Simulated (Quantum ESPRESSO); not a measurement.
## Dielectric function and optical constants of BaF2 (Frankdicksonite)

Aim: the dielectric function of BaF2 (Frankdicksonite), and the optical constants that follow from it.

Main program and level: Quantum ESPRESSO 7.5; DFT, PBE, plane waves with norm-conserving potentials (PseudoDojo), scalar-relativistic, independent-particle optical response without local fields and without the non-local commutator.

## Step 1: The structure

Symmetry: Fm-3m, No. 225, cubic system. The conventional cell has a = 6.200 Å, b = 6.200 Å, c = 6.200 Å, α = 90.00°, β = 90.00°, γ = 90.00°. Nearest to Ba lie 8 F at 2.68 Å. Nearest to F lie 4 Ba at 2.68 Å. Farther neighbours and most contacts between anions are not listed.

## Step 2: Ground state

First the ground state: is it a metal or has it a gap?

This step: DFT, PBE, plane waves with norm-conserving potentials (PseudoDojo), scalar-relativistic, ground state (Quantum ESPRESSO 7.5).

scf.in

```
&control
  calculation = 'scf'
  prefix = 'x'
  outdir = './tmp'
  pseudo_dir = './'
  verbosity = 'high'
/
&system
  ibrav = 0
  nat = 3
  ntyp = 2
  ecutwfc = 90
  occupations = 'smearing'
  smearing = 'fd'
  degauss = 0.003675
  nbnd = 16
/
&electrons
  conv_thr = 1e-09
  electron_maxstep = 100
/
ATOMIC_SPECIES
  Ba 1.0 Ba.upf
  F 1.0 F.upf
CELL_PARAMETERS angstrom
  0.000000000000 3.100050000000 3.100050000000
  3.100050000000 0.000000000000 3.100050000000
  3.100050000000 3.100050000000 0.000000000000
ATOMIC_POSITIONS crystal
  Ba 0.000000000000 0.000000000000 0.000000000000
  F 0.750000000000 0.750000000000 0.750000000000
  F 0.250000000000 0.250000000000 0.250000000000
K_POINTS automatic
  6 6 6 0 0 0
```

Run with:

```sh
mpirun -n 4 pw.x -nk 4 -in scf.in
```

The program printed:

```text
for quantum simulation of materials; please cite

     using ibrav=0 with symmetry is DISCOURAGED, use correct ibrav instead

     G-vector sticks info
     --------------------
     sticks:   dense  smooth     PW     G-vecs:    dense   smooth      PW
     Sum        1711    1711    499                46271    46271    7119

     Using Slab Decomposition

     bravais-lattice index     =            0
     lattice parameter (alat)  =       8.2848  a.u.
     unit-cell volume          =     402.0987 (a.u.)^3
     number of atoms/cell      =            3
     number of atomic types    =            2
     number of electrons       =        24.00
     number of Kohn-Sham states=           16
     kinetic-energy cutoff     =      90.0000  Ry
     charge density cutoff     =     360.0000  Ry
     scf convergence threshold =      1.0E-09
     mixing beta               =       0.7000
     number of iterations used =            8  plain     mixing
     Exchange-correlation= PBE
                           (   1   4   3   4   0   0   0)

     celldm(1)=   8.284810  celldm(2)=   0.000000  celldm(3)=   0.000000
     celldm(4)=   0.000000  celldm(5)=   0.000000  celldm(6)=   0.000000

     crystal axes: (cart. coord. in units of alat)
               a(1) = (   0.000000   0.707107   0.707107 )
               a(2) = (   0.707107   0.000000   0.707107 )
               a(3) = (   0.707107   0.707107   0.000000 )

     reciprocal axes: (cart. coord. in units 2 pi/alat)
               b(1) = ( -0.707107  0.707107  0.707107 )
               b(2) = (  0.707107 -0.707107  0.707107 )
               b(3) = (  0.707107  0.707107 -0.707107 )

     ./Ba.upf
     Pseudo is Norm-conserving + core correction, Zval = 10.0
     Generated using ONCVPSP code by D. R. Hamann
     Using radial grid of 1958 points,  6 beta functions with:
                l(1) =   0
                l(2) =   0
                l(3) =   1
                l(4) =   1
                l(5) =   2
                l(6) =   2

     ./F.upf
     Pseudo is Norm-conserving + core correction, Zval =  7.0
     Generated using ONCVPSP code by D. R. Hamann
     Using radial grid of  832 points,  5 beta functions with:
                l(1) =   0
                l(2) =   0
                l(3) =   1
                l(4) =   1
                l(5) =   2

     atomic species   valence    mass     pseudopotential
     Ba               10.00     1.00000     Ba( 1.00)
     F                 7.00     1.00000     F ( 1.00)

     48 Sym. Ops., with inversion, found

                                    s                        frac. trans.

     [... symmetry matrices left out ...]
   Cartesian axes

     site n.     atom                  positions (alat units)
         1        Ba     tau(   1) = (   0.0000000   0.0000000   0.0000000  )
         2        F      tau(   2) = (   1.0606602   1.0606602   1.0606602  )
         3        F      tau(   3) = (   0.3535534   0.3535534   0.3535534  )

   Crystallographic axes

     site n.     atom                  positions (cryst. coord.)
         1        Ba     tau(   1) = (  0.0000000  0.0000000  0.0000000  )
         2        F      tau(   2) = (  0.7500000  0.7500000  0.7500000  )
         3        F      tau(   3) = (  0.2500000  0.2500000  0.2500000  )

     number of k points=    16  Fermi-Dirac smearing, width (Ry)=  0.0037
                       cart. coord. in units 2pi/alat
        k(    1) = (   0.0000000   0.0000000   0.0000000), wk =   0.0092593
        k(    2) = (   0.1178511   0.1178511  -0.1178511), wk =   0.0740741
        k(    3) = (   0.2357023   0.2357023  -0.2357023), wk =   0.0740741
        k(    4) = (  -0.3535534  -0.3535534   0.3535534), wk =   0.0370370
        k(    5) = (   0.2357023   0.0000000  -0.0000000), wk =   0.0555556
        k(    6) = (   0.3535534   0.1178511  -0.1178511), wk =   0.2222222
        k(    7) = (  -0.2357023  -0.4714045   0.4714045), wk =   0.2222222
        k(    8) = (  -0.1178511  -0.3535534   0.3535534), wk =   0.2222222
        k(    9) = (   0.0000000  -0.2357023   0.2357023), wk =   0.1111111
        k(   10) = (   0.4714045   0.0000000  -0.0000000), wk =   0.0555556
        k(   11) = (  -0.1178511  -0.5892557   0.5892557), wk =   0.2222222
        k(   12) = (  -0.0000000  -0.4714045   0.4714045), wk =   0.1111111
        k(   13) = (  -0.7071068   0.0000000   0.0000000), wk =   0.0277778
        k(   14) = (  -0.2357023  -0.4714045   0.7071068), wk =   0.2222222
        k(   15) = (  -0.1178511  -0.3535534   0.5892557), wk =   0.2222222
        k(   16) = (  -0.7071068   0.2357023   0.0000000), wk =   0.1111111

                       cryst. coord.
[...]
k(    9) = (  -0.0000000   0.1666667  -0.1666667), wk =   0.1111111
        k(   10) = (  -0.0000000   0.3333333   0.3333333), wk =   0.0555556
        k(   11) = (   0.0000000   0.3333333  -0.5000000), wk =   0.2222222
        k(   12) = (   0.0000000   0.3333333  -0.3333333), wk =   0.1111111
        k(   13) = (   0.0000000  -0.5000000  -0.5000000), wk =   0.0277778
        k(   14) = (   0.1666667   0.3333333  -0.5000000), wk =   0.2222222
        k(   15) = (   0.1666667   0.3333333  -0.3333333), wk =   0.2222222
        k(   16) = (   0.1666667  -0.5000000  -0.3333333), wk =   0.1111111

     Dense  grid:    46271 G-vectors     FFT dimensions: (  54,  54,  54)

     Initial potential from superposition of free atoms

     starting charge      23.9834, renormalised to      24.0000
     Starting wfcs are   13 randomized atomic wfcs +    3 random wfcs

     Self-consistent Calculation

     iteration #  1     ecut=    90.00 Ry     beta= 0.70
     Davidson diagonalization with overlap

            67 MiB given to the printing process from OS
            39 MiB allocation reported by mallinfo(arena+hblkhd)
------------------
     ethr =  1.00E-02,  avg # of iterations =  5.4

     total energy              =    -155.13019476 Ry
     estimated scf accuracy    <       0.41822896 Ry

     iteration #  2     ecut=    90.00 Ry     beta= 0.70
     Davidson diagonalization with overlap

            89 MiB given to the printing process from OS
            52 MiB allocation reported by mallinfo(arena+hblkhd)
------------------
     ethr =  1.74E-03,  avg # of iterations =  2.7

     total energy              =    -155.22235315 Ry
     estimated scf accuracy    <       0.43966320 Ry

     iteration #  3     ecut=    90.00 Ry     beta= 0.70
     Davidson diagonalization with overlap

            90 MiB given to the printing process from OS
            53 MiB allocation reported by mallinfo(arena+hblkhd)
------------------
     ethr =  1.74E-03,  avg # of iterations =  2.2

     total energy              =    -155.31449898 Ry
     estimated scf accuracy    <       0.00330126 Ry

     iteration #  4     ecut=    90.00 Ry     beta= 0.70
     Davidson diagonalization with overlap

            92 MiB given to the printing process from OS
            55 MiB allocation reported by mallinfo(arena+hblkhd)
------------------
     ethr =  1.38E-05,  avg # of iterations =  5.2

     total energy              =    -155.31489219 Ry
     estimated scf accuracy    <       0.00036156 Ry

     iteration #  5     ecut=    90.00 Ry     beta= 0.70
     Davidson diagonalization with overlap

            93 MiB given to the printing process from OS
            56 MiB allocation reported by mallinfo(arena+hblkhd)
------------------
     ethr =  1.51E-06,  avg # of iterations =  3.2

     total energy              =    -155.31489015 Ry
     estimated scf accuracy    <       0.00004504 Ry

     iteration #  6     ecut=    90.00 Ry     beta= 0.70
     Davidson diagonalization with overlap

            94 MiB given to the printing process from OS
            57 MiB allocation reported by mallinfo(arena+hblkhd)
------------------
     ethr =  1.88E-07,  avg # of iterations =  2.9

     total energy              =    -155.31490722 Ry
     estimated scf accuracy    <       0.00001904 Ry

     iteration #  7     ecut=    90.00 Ry     beta= 0.70
     Davidson diagonalization with overlap

            95 MiB given to the printing process from OS
            59 MiB allocation reported by mallinfo(arena+hblkhd)
------------------
     ethr =  7.93E-08,  avg # of iterations =  2.0

     total energy              =    -155.31490918 Ry
     estimated scf accuracy    <       0.00000070 Ry

     iteration #  8     ecut=    90.00 Ry     beta= 0.70
     Davidson diagonalization with overlap

            97 MiB given to the printing process from OS
            60 MiB allocation reported by mallinfo(arena+hblkhd)
------------------
     ethr =  2.91E-09,  avg # of iterations =  2.8

     total energy              =    -155.31490940 Ry
     estimated scf accuracy    <       0.00000002 Ry

     iteration #  9     ecut=    90.00 Ry     beta= 0.70
     Davidson diagonalization with overlap

            99 MiB given to the printing process from OS
            62 MiB allocation reported by mallinfo(arena+hblkhd)
------------------
     ethr =  6.59E-11,  avg # of iterations =  2.4

     total energy              =    -155.31490940 Ry
     estimated scf accuracy    <       0.00000001 Ry

     iteration # 10     ecut=    90.00 Ry     beta= 0.70
     Davidson diagonalization with overlap

           100 MiB given to the printing process from OS
            63 MiB allocation reported by mallinfo(arena+hblkhd)
------------------
     ethr =  4.59E-11,  avg # of iterations =  2.0

     End of self-consistent calculation

          k = 0.0000 0.0000 0.0000 (  5817 PWs)   bands (ev):

   -19.8442 -15.6553 -15.6042  -4.6691  -4.6691  -4.6691   1.7343   1.7343
     1.7343   3.1265   3.1265   3.1265  10.0240  12.4520  12.4520  14.6359

     occupation numbers
     1.0000   1.0000   1.0000   1.0000   1.0000   1.0000   1.0000   1.0000
     1.0000   1.0000   1.0000   1.0000   0.0000   0.0000   0.0000   0.0000

          k = 0.1179 0.1179-0.1179 (  5832 PWs)   bands (ev):

   -19.7945 -15.6863 -15.6616  -4.7162  -4.7103  -4.7103   1.8450   1.8450
     2.0098   2.9503   3.0922   3.0922  10.6171  12.4341  12.4341  14.3237

     occupation numbers
     1.0000   1.0000   1.0000   1.0000   1.0000   1.0000   1.0000   1.0000
     1.0000   1.0000   1.0000   1.0000   0.0000   0.0000   0.0000   0.0000

          k = 0.2357 0.2357-0.2357 (  5810 PWs)   bands (ev):

   -19.6895 -15.8206 -15.7103  -4.7965  -4.7894  -4.7894   2.0485   2.0485
     2.5593   2.6794   3.0464   3.0464  11.7140  12.4287  12.4287  13.6781

     occupation numbers
     1.0000   1.0000   1.0000   1.0000   1.0000   1.0000   1.0000   1.0000
     1.0000   1.0000   1.0000   1.0000   0.0000   0.0000   0.0000   0.0000

     [... further k points left out ...]

     the Fermi energy is     6.6967 ev

!    total energy              =    -155.31490940 Ry
     estimated scf accuracy    <          2.0E-10 Ry
     smearing contrib. (-TS)   =       0.00000000 Ry
     internal energy E=F+TS    =    -155.31490940 Ry

     The total energy is F=E-TS. E is the sum of the following terms:
     one-electron contribution =     -55.84615165 Ry
     hartree contribution      =      42.00327149 Ry
     xc contribution           =     -35.71181565 Ry
     ewald contribution        =    -105.76021360 Ry

     convergence has been achieved in  10 iterations

     XML data file, charge density, pseudopotentials, collected wavefunctions

                                        0.00s GPU  (     161 calls)

=------------------------------------------------------------------------------=
   JOB DONE.
=------------------------------------------------------------------------------=
```

Run time: 9.1 s. Hardware: 4 MPI ranks of Arm Neoverse V2, shared host; peak memory 0.1 GiB; 35 s of CPU time.

This step gave:

* total energy: -155.3 Ry
* gap on the k-mesh: 6.829 eV
* direct gap on the mesh: 6.897 eV

There is a gap, 6.83 eV on this mesh (points off the mesh can give less), so no carriers' term is needed.

(Part 1 of 3 ends here.)

[Machine, clock, banner and «Message from routine» lines are left out of the logs.]

[Logs are printed without paths, hosts, clocks, repeated set-up lines and the standing remarks that a program may print on its own settings, such as how far it seeks lower states.]

[Hosts, paths, dates, database ids (printed as entryN), source tags and the programs' standing remarks are cut or masked in the printed files.]
